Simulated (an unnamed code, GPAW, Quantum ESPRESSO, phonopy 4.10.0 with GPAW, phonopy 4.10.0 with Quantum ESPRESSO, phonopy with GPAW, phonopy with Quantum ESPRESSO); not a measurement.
**Be (Im-3m): bases and programs for finite displacements**

Wanted: supercells of Be (Im-3m) of one size, with several sources of forces.

Calculated with Quantum ESPRESSO 7.5; DFT LDA, plane waves, GBRV ultrasoft pseudopotentials (first level).

This is a report of a sequence of runs, with most program output left out.

This is not the structure that Be takes at ambient pressure and room temperature (hexagonal, No. 194); it is a model or a phase of other conditions.

## Step 1: The structure

Symmetry: Im-3m, No. 229, cubic system. Conventional cell: a = 2.506 Å, b = 2.506 Å, c = 2.506 Å, α = 90.00°, β = 90.00°, γ = 90.00°. Nearest to Be lie 8 Be at 2.17 Å.

Structure file:

```cif
data_structure
_symmetry_space_group_name_H-M 'P 1'
_symmetry_Int_Tables_number 1
_cell_length_a 2.1705
_cell_length_b 2.1705
_cell_length_c 2.1705
_cell_angle_alpha 70.529
_cell_angle_beta 109.471
_cell_angle_gamma 70.529
_cell_volume 7.87
loop_
_atom_site_label
_atom_site_type_symbol
_atom_site_fract_x
_atom_site_fract_y
_atom_site_fract_z
_atom_site_occupancy
Be1 Be 0.00000 0.00000 0.00000 1
```

## Step 2: A probe with smearing

A cheap run with smearing and empty bands tells whether the crystal has a gap, which sets the smearing width and the k meshes later on.

This step: DFT LDA, scalar-relativistic, plane waves, PAW; PAW set soft_1 (unnamed code).

Contents of input.yaml:

```yaml
crystal:
  lattice:
    - [1.25312095, 1.25312095, 1.25312095]
    - [-1.25312095, 1.25312095, 1.25312095]
    - [-1.25312095, -1.25312095, 1.25312095]
  atoms:
    - { symbol: Be, position: [0.0, 0.0, 0.0] }
kpoints:
  mp_grid: { grid: [10, 10, 10] }
hamiltonian:
  xc: lda
  pseudopotentials: { kind: paw, paw: { folder: soft_1 }, xc_functional: pbe }
scf:
  occupations: { method: gaussian, width: 0.1 }
output:
  forces: true
  stress: true
  eigenvalues: true
```

On the command line:

```
$ dft run input.yaml --threads 4 --pin off --max-ram 9216MiB --backend cpu --events-out ev --progress --plain --runs-dir out
```

Elapsed: 0.22 s, on 4 threads of Arm Neoverse V1, shared host; peak memory 0.22 GiB.

Worked out from the results:

* pressure: -6.484 GPa
* volume per atom: 7.871 Å³
* gap on the k-mesh: 0 eV

No gap opens on this mesh, so smearing is kept; the start stands at -6.5 GPa.

## Step 3: The level's own cell, Quantum ESPRESSO LDA

A level has its own equilibrium cell, which is sought here; levels that aren't relaxed below take the first one's cell. Plane waves with GBRV ultrasoft potentials: the basis doesn't move with the atoms and converges with the cutoff.

This step: DFT LDA, plane waves, GBRV ultrasoft pseudopotentials (Quantum ESPRESSO 7.5).

Contents of relax.py:

```python
import os
import numpy as np
from ase.io import read, write
from ase.calculators.espresso import Espresso, EspressoProfile
from ase.constraints import FixSymmetry
from ase.optimize import BFGS
from ase.filters import FrechetCellFilter

def calculator(label):
    return Espresso(profile=EspressoProfile(command='mpirun -n 4 pw.x -nk 4', pseudo_dir=os.path.abspath('pseudo')), directory=label,
                    pseudopotentials={'Be': 'Be.upf'}, kpts=(24, 24, 24),
                    input_data=dict(ecutwfc=61.0, ecutrho=366.0, occupations='smearing', smearing='fd', degauss=0.00735, conv_thr=1e-10,
                                    mixing_beta=0.7, electron_maxstep=200, tprnfor=True, tstress=True))

atoms = read('POSCAR')
atoms.set_constraint(FixSymmetry(atoms, symprec=1e-3))
atoms.calc = calculator('relax')
opt = BFGS(FrechetCellFilter(atoms), trajectory='relax.traj')
if not opt.run(fmax=0.002, steps=80):
    raise RuntimeError('relaxation not converged')
print('cell', atoms.cell.cellpar().round(4), 'volume per atom', round(atoms.get_volume() / len(atoms), 4))
```

Contents of POSCAR:

```
Be
 1.0000000000000000
     1.2531209500000000    1.2531209500000000    1.2531209500000000
    -1.2531209500000000    1.2531209500000000    1.2531209500000000
    -1.2531209500000000   -1.2531209500000000    1.2531209500000000
 Be 
   1
Direct
  0.0000000000000000  0.0000000000000000  0.0000000000000000
```

On the command line:

```
$ python relax.py
```

The steps of the relaxation:

```tsv
step	energy less that of the first step (eV)	volume (Å³)
1	0.0000	7.87
2	-0.0036	7.77
3	-0.0080	7.46
4	-0.0080	7.47
```

```tsv
conventional cell, symmetrised	before	after	change
a (Å)	2.506	2.463	-1.7 %
b (Å)	2.506	2.463	-1.7 %
c (Å)	2.506	2.463	-1.7 %
volume (Å³/atom)	7.87	7.47	-5.0 %
```

The relaxed structure:

```
Be
1.0
     1.23169    1.23169    1.23169
    -1.23169    1.23169    1.23169
    -1.23169   -1.23169    1.23169
Be
1
Cartesian
  0.0000 0.0000 0.0000
```

Worked out from the results:

* volume per atom: 7.474 Å³

The cutoff is raised for this step, since the stress converges more slowly than the forces and a low one would shrink the cell.

## Step 4: Forces on displaced supercells, Quantum ESPRESSO LDA (own cell)

Moving one atom of a 3×3×3 supercell by 0.03 Å and reading all forces gives a row of force constants; symmetry keeps the number of cells small.

Contents of forces.py:

```python
import os
import numpy as np
from ase.io import read, write
from ase.calculators.espresso import Espresso, EspressoProfile
from glob import glob

def calculator(label):
    return Espresso(profile=EspressoProfile(command='mpirun -n 4 pw.x -nk 4', pseudo_dir=os.path.abspath('pseudo')), directory=label,
                    pseudopotentials={'Be': 'Be.upf'}, kpts=(7, 7, 7),
                    input_data=dict(ecutwfc=45.0, ecutrho=270.0, occupations='smearing', smearing='fd', degauss=0.00735, conv_thr=1e-10,
                                    mixing_beta=0.7, electron_maxstep=200, tprnfor=True, tstress=False))

forces = []
for name in sorted(glob('POSCAR-*')):
    atoms = read(name, format='vasp')
    atoms.calc = calculator(name.replace('POSCAR', 'disp'))
    forces.append(atoms.get_forces())
    print(name, 'energy', round(atoms.get_potential_energy(), 6), 'eV  largest force', round(float(abs(forces[-1]).max()), 5), 'eV/A', flush=True)
np.save('forces.npy', np.array(forces))
```

Contents of POSCAR:

```
Be
 1.0000000000000000
     1.2316940000000010    1.2316940000000001    1.2316940000000007
    -1.2316940000000005    1.2316940000000005    1.2316940000000003
    -1.2316940000000005   -1.2316940000000003    1.2316940000000005
 Be 
   1
Direct
  0.0000000000000000  0.0000000000000000 -0.0000000000000000
```

Contents of displace.py:

```python
import phonopy
from phonopy.interface.calculator import read_crystal_structure, write_supercells_with_displacements

cell, info = read_crystal_structure('POSCAR', interface_mode='vasp')
ph = phonopy.Phonopy(cell, supercell_matrix=[3, 3, 3], primitive_matrix='P')
ph.generate_displacements(distance=0.03)
write_supercells_with_displacements('vasp', ph.supercell, ph.supercells_with_displacements)
ph.save('phonopy_disp.yaml')
print(len(ph.supercells_with_displacements), 'displaced supercells of', len(ph.supercell), 'atoms')
```

On the command line:

```
$ python displace.py
$ python forces.py
```

The largest force component is 0.15 eV/Å. The forces are taken at 45 Ry, well under the cutoff of the relaxation, so they carry a larger basis error.

## Step 5: Force constants by phonopy, Quantum ESPRESSO LDA (own cell)

Forces over shifts give the constants, symmetry fills in the rest, and the drift of the forces is removed so that the acoustic modes vanish at Γ. Only wavevectors that fit the supercell are exact.

Contents of phonons.py:

```python
import numpy as np
import phonopy

ph = phonopy.load('phonopy_disp.yaml', produce_fc=False, is_nac=False)
f = np.load('forces.npy')
ph.forces = f - f.mean(axis=1, keepdims=True)
ph.produce_force_constants()
ph.symmetrize_force_constants()
ph.run_mesh([3, 3, 3], is_gamma_center=True)
for q, w, x in zip(ph.mesh.qpoints, ph.mesh.weights, ph.mesh.frequencies):
    print('q', np.round(q, 4), 'weight', w, 'THz', np.round(x, 3))
ph.run_mesh([15, 15, 15], is_gamma_center=True)
ph.run_thermal_properties(temperatures=[100, 300], cutoff_frequency=0.05)
for t, F, S, C in zip(*ph.thermal_properties.thermal_properties):
    print(f'T {t:.0f} K  F {F:.3f} kJ/mol  S {S:.3f} J/K/mol  Cv {C:.3f} J/K/mol')
```

On the command line:

```
$ python phonons.py
```

Worked out from the results:

```yaml
share_of_modes_beyond_3i_cm_minus1_on_the_dense_interpolated_mesh: 0.0013
lowest_frequency_on_the_path: -11.56 cm⁻¹
lowest_mode_on_the_q_mesh_acoustic_ones_at_the_zone_centre_apart: 61.03 cm⁻¹
```

Frequencies (cm⁻¹) at each irreducible wavevector; negative means imaginary. Frequencies by wavevector:

```tsv
q (fractions)	star	mode 1	mode 2	mode 3
0 0 0	1	0	0	0
0.3333 0 0	12	61.03	545	599.5
-0.3333 0.3333 0	8	435.6	591.4	591.4
0.3333 0.3333 0.3333	6	611	611	622.6
```

Phonopy, no LO-TO term. The phonon branches at the labelled points (cm⁻¹):

```tsv
point	branch 1	branch 2	branch 3
Γ	0	0	0
halfway	519	519	537
H	676	676	676
halfway	541	642	660
N	86	647	652
halfway	36	429	520
Γ	0	0	0
halfway	291	291	630
P	501	501	501
halfway	518	626	626
H	676	676	676
jump to P	501	501	501
halfway	294	581	614
N	86	647	652
```

The thermal lines of the log leave the imaginary modes out and are not taken as results.

The lowest mode on the 3×3×3 mesh, acoustic ones at Γ apart, lies at 61 cm⁻¹. Between the solved points the interpolation dips to 12i cm⁻¹, which a larger supercell would have to confirm.

## Step 6: Forces on displaced supercells, GPAW LDA

A uniform real-space grid takes the place of plane waves; its spacing sets the accuracy.

This step: DFT LDA, scalar-relativistic, real-space grid, GPAW PAW setups (GPAW 26.7.0).

Contents of forces.py:

```python
import os
import numpy as np
from ase.io import read, write
from gpaw import GPAW, FermiDirac
from glob import glob
from ase.parallel import parprint, world

def calculator(label):
    return GPAW(mode='fd', h=0.14, xc='LDA', kpts={'size': (7, 7, 7), 'gamma': True}, occupations=FermiDirac(0.1),
                convergence={'forces': 1e-4, 'density': 1e-6}, maxiter=200, txt=label + '.txt')

forces = []
for name in sorted(glob('POSCAR-*')):
    atoms = read(name, format='vasp')
    atoms.calc = calculator(name.replace('POSCAR', 'disp'))
    forces.append(atoms.get_forces())
    parprint(name, 'energy', round(atoms.get_potential_energy(), 6), 'eV  largest force', round(float(abs(forces[-1]).max()), 5), 'eV/A', flush=True)
if world.rank == 0:
    np.save('forces.npy', np.array(forces))
```

POSCAR is that of step 4.

displace.py is that of step 4.

On the command line:

```
$ python displace.py
$ mpirun -n 4 gpaw python forces.py
```

Numbers from this step:

| Item | Value |
| --- | --- |
| net force left over, by displaced cell | 0.00202 eV/Å |

The largest force component is 0.16 eV/Å.

## Step 7: Force constants by phonopy, GPAW LDA

phonons.py is that of step 5.

On the command line:

```
$ python phonons.py
```

Worked out from the results:

```
share of modes beyond 3i cm⁻¹ on the dense interpolated mesh       : 0
lowest frequency on the path                                       : 0 cm⁻¹
lowest mode on the q mesh (acoustic ones at the zone centre apart) : 82.82 cm⁻¹
```

Frequencies (cm⁻¹) at each irreducible wavevector; negative means imaginary. Frequencies by wavevector:

```tsv
q (fractions)	star	mode 1	mode 2	mode 3
0 0 0	1	0	0	0
0.3333 0 0	12	82.82	548.6	607.3
-0.3333 0.3333 0	8	440.3	597.1	597.1
0.3333 0.3333 0.3333	6	614.1	614.1	629.1
```

Phonopy, no LO-TO term. Phonon branches along the path, in cm⁻¹:

```tsv
point	branch 1	branch 2	branch 3
Γ	0	0	0
halfway	522	522	546
H	678	678	678
halfway	546	645	665
N	106	655	656
halfway	60	432	526
Γ	0	0	0
halfway	296	296	637
P	506	506	506
halfway	522	631	631
H	678	678	678
jump to P	506	506	506
halfway	301	586	621
N	106	655	656
```

The highest mode goes from 675.8 cm⁻¹ in the first level to 678.1 cm⁻¹ in the same cell.

## Step 8: Side by side: Quantum ESPRESSO LDA GBRV ultrasoft 45 (own cell) and GPAW LDA h 0.14

Modes are matched by rank at each shared wavevector, so modes of unlike symmetry can be paired where their order differs.

Worked out from the results:

| Property | Result |
| --- | --- |
| root-mean-square difference | 8.81 cm⁻¹ |
| largest difference | 21.79 cm⁻¹ |
| root-mean-square difference on the path | 7.7 cm⁻¹ |
| largest difference on the path | 36.4 cm⁻¹ |

Mode numbers are those of the first run; the acoustic modes at Γ are left out. Frequencies side by side, by row:

```tsv
q (reciprocal lattice)	mode	Quantum ESPRESSO LDA GBRV ultrasoft 45 (own cell) (cm⁻¹)	GPAW LDA h 0.14 (cm⁻¹)
0.3333 0 0	1	61.03	82.82
0.3333 0 0	2	545	548.6
0.3333 0 0	3	599.5	607.3
-0.3333 0.3333 0	1	435.6	440.3
-0.3333 0.3333 0	2	591.4	597.1
-0.3333 0.3333 0	3	591.4	597.1
0.3333 0.3333 0.3333	1	611	614.1
0.3333 0.3333 0.3333	2	611	614.1
0.3333 0.3333 0.3333	3	622.6	629.1
```

Lines: Quantum ESPRESSO LDA GBRV ultrasoft 45 (own cell). Phonon branches along the path, in cm⁻¹:

```tsv
point	branch 1	branch 2	branch 3
Γ	0	0	0
halfway	519	519	537
H	676	676	676
halfway	541	642	660
N	86	647	652
halfway	36	429	520
Γ	0	0	0
halfway	291	291	630
P	501	501	501
halfway	518	626	626
H	676	676	676
P	501	501	501
halfway	294	581	614
N	86	647	652
```

The same for GPAW LDA h 0.14:

```tsv
point	branch 1	branch 2	branch 3
Γ	0	0	0
H	678	678	678
N	106	655	656
Γ	0	0	0
P	506	506	506
H	678	678	678
P	506	506	506
N	106	655	656
```

Differences on the mesh leave out the acoustic modes at Γ and count each listed wavevector once.

The largest difference on the solved modes is 21.8 cm⁻¹, 3.2 % of the first level's highest frequency, between 61 and 83 cm⁻¹ as paired by rank; along the path, away from Γ and branch by branch, the interpolated bands part by up to 36 cm⁻¹.

## Step 9: Displaced cells, GPAW LDA dzp

Atomic orbitals (dzp) on a grid make a smaller and less complete basis than plane waves.

This step: DFT LDA, scalar-relativistic, numerical atomic orbitals (dzp), GPAW PAW setups (GPAW 26.7.0).

Changes to forces.py since step 6:

```diff
@@ -8,4 +8,4 @@
 def calculator(label):
-    return GPAW(mode='fd', h=0.14, xc='LDA', kpts={'size': (7, 7, 7), 'gamma': True}, occupations=FermiDirac(0.1),
-                convergence={'forces': 1e-4, 'density': 1e-6}, maxiter=200, txt=label + '.txt')
+    return GPAW(mode='lcao', basis='dzp', h=0.14, xc='LDA', kpts={'size': (7, 7, 7), 'gamma': True},
+                occupations=FermiDirac(0.1), convergence={'density': 1e-7}, maxiter=200, txt=label + '.txt')
```

POSCAR is that of step 6.

displace.py is that of step 6.

On the command line:

```
$ python displace.py
$ mpirun -n 4 gpaw python forces.py
```

Worked out from the results:

```yaml
net_force_left_over_by_displaced_cell: 0.00113 eV/Å
```

The largest force component is 0.17 eV/Å.

## Step 10: Force constants by phonopy, GPAW LDA dzp

phonons.py is that of step 7.

On the command line:

```
$ python phonons.py
```

Worked out from the results:

| Property | Result |
| --- | --- |
| share of modes beyond 3i cm⁻¹ on the dense interpolated mesh | 0.0086 |
| lowest frequency on the path | -99.84 cm⁻¹ |
| lowest mode on the q mesh (acoustic ones at the zone centre apart) | -78.97 cm⁻¹ |

Frequencies (cm⁻¹) at each irreducible wavevector; negative means imaginary. Frequencies by wavevector:

```tsv
q (fractions)	star	mode 1	mode 2	mode 3
0 0 0	1	0	0	0
0.3333 0 0	12	-78.97	567.1	649.3
-0.3333 0.3333 0	8	490.8	620.3	620.3
0.3333 0.3333 0.3333	6	617.9	617.9	692.9
```

Phonopy, no LO-TO term. Phonon branches along the path, in cm⁻¹:

```tsv
point	branch 1	branch 2	branch 3
Γ	0	0	0
halfway	509	509	625
H	707	707	707
halfway	587	662	688
N	58	685	694
halfway	-100	433	572
Γ	0	0	0
halfway	279	279	694
P	544	544	544
halfway	574	648	648
H	707	707	707
jump to P	544	544	544
halfway	318	624	656
N	58	685	694
```

The thermal lines of the log leave the imaginary modes out and are not taken as results.

The highest mode goes from 676 cm⁻¹ in the first level to 728 cm⁻¹ in the same cell. An imaginary mode of 79i cm⁻¹ appears.

## Step 11: The two compared: Quantum ESPRESSO LDA GBRV ultrasoft 45 (own cell) and GPAW LDA dzp

Modes are paired by rank here, not by symmetry.

Worked out from the results:

```
root-mean-square difference             : 59.92 cm⁻¹
largest difference                      : 140 cm⁻¹
root-mean-square difference on the path : 41.9 cm⁻¹
largest difference on the path          : 142.5 cm⁻¹
```

Mode numbers are those of the first run; the acoustic modes at Γ are left out. Frequencies side by side, by row:

```tsv
q (reciprocal lattice)	mode	Quantum ESPRESSO LDA GBRV ultrasoft 45 (own cell) (cm⁻¹)	GPAW LDA dzp (cm⁻¹)
0.3333 0 0	1	61.03	-78.97
0.3333 0 0	2	545	567.1
0.3333 0 0	3	599.5	649.3
-0.3333 0.3333 0	1	435.6	490.8
-0.3333 0.3333 0	2	591.4	620.3
-0.3333 0.3333 0	3	591.4	620.3
0.3333 0.3333 0.3333	1	611	617.9
0.3333 0.3333 0.3333	2	611	617.9
0.3333 0.3333 0.3333	3	622.6	692.9
```

Lines: Quantum ESPRESSO LDA GBRV ultrasoft 45 (own cell). The phonon branches at the labelled points (cm⁻¹):

```tsv
point	branch 1	branch 2	branch 3
Γ	0	0	0
halfway	519	519	537
H	676	676	676
halfway	541	642	660
N	86	647	652
halfway	36	429	520
Γ	0	0	0
halfway	291	291	630
P	501	501	501
halfway	518	626	626
H	676	676	676
P	501	501	501
halfway	294	581	614
N	86	647	652
```

The same for GPAW LDA dzp:

```tsv
point	branch 1	branch 2	branch 3
Γ	0	0	0
H	707	707	707
N	58	685	694
Γ	0	0	0
P	544	544	544
H	707	707	707
P	544	544	544
N	58	685	694
```

Differences on the mesh leave out the acoustic modes at Γ and count each listed wavevector once.

The largest difference on the solved modes is 140.0 cm⁻¹, 21 % of the first level's highest frequency, between 61 and 79i cm⁻¹ as paired by rank.

## Step 12: All levels side by side

Results are set side by side.

No LO-TO term in any row. Ladder, by row:

```tsv
level	volume (Å³/atom)	highest (cm⁻¹)	mean of the real modes (cm⁻¹)	deepest imaginary point, path included (cm⁻¹; 0: none)	zero-point energy (eV/cell)	supercell
Quantum ESPRESSO LDA GBRV ultrasoft 45 (own cell)	7.474	675.8	494.5	-11.6	–	3x3x3
GPAW LDA h 0.14	7.474	678.1	499.5	0	0.0929	3x3x3
GPAW LDA dzp	7.474	728	523.9	-99.8	–	3x3x3
```

The highest mode spans 675.8 to 728.0 cm⁻¹ over the rows.

## Step 13: Summary of results

| Property | Result |
| --- | --- |
| space group after relaxation | Im-3m |
| lowest mode on the q mesh (acoustic ones at the zone centre apart) (first level) | 61.0 cm⁻¹ |
| highest frequency, Quantum ESPRESSO LDA GBRV ultrasoft 45 (own cell) | 675.8 cm⁻¹ |
| highest frequency, GPAW LDA h 0.14 | 678.1 cm⁻¹ |
| highest frequency, GPAW LDA dzp | 728 cm⁻¹ |

In the first level's cell, GPAW LDA h 0.14 misses Quantum ESPRESSO LDA GBRV ultrasoft 45 by 1.3 %, and GPAW LDA dzp, the farthest, misses it by 8.9 % of its highest frequency (root mean square). With Quantum ESPRESSO LDA, Be is stable on the wavevectors solved, and its spectrum reaches 676 cm⁻¹. GPAW LDA h 0.14 and GPAW LDA dzp stand 9.4 % apart by the same measure. Imaginary modes count as negative numbers here; near zero a small change of the force constants moves a frequency far, so these shares overstate differences in soft modes and another measure could rank the levels otherwise. Where modes are paired by rank, a crossing of modes can hide larger changes than these shares show. These are harmonic frequencies at zero temperature: anharmonic shifts and linewidths and thermal expansion are left out. In a metal the frequencies hang on the k mesh and the smearing, most of all near Kohn anomalies. The unnamed code's run uses PAW files made for PBE under another functional. The q mesh stands for a supercell only 6.4 Å across, so branches between the solved wavevectors are rough. The structure comes from a database and need not be the phase that is stable at ambient conditions. The electrons are smeared by 0.1 eV in the forces, which acts like an electron temperature; in a metal or semimetal, modes can move by several per cent with it and with the k mesh.

[Host names and launcher messages were left out of these logs when they were recorded.]

[Logs are printed without paths, hosts, clocks, repeated set-up lines and the standing remarks that a program may print on its own settings, such as how far it seeks lower states.]

[Hosts, paths, dates, database ids (printed as entryN), source tags and the programs' standing remarks are cut or masked in the printed files.]
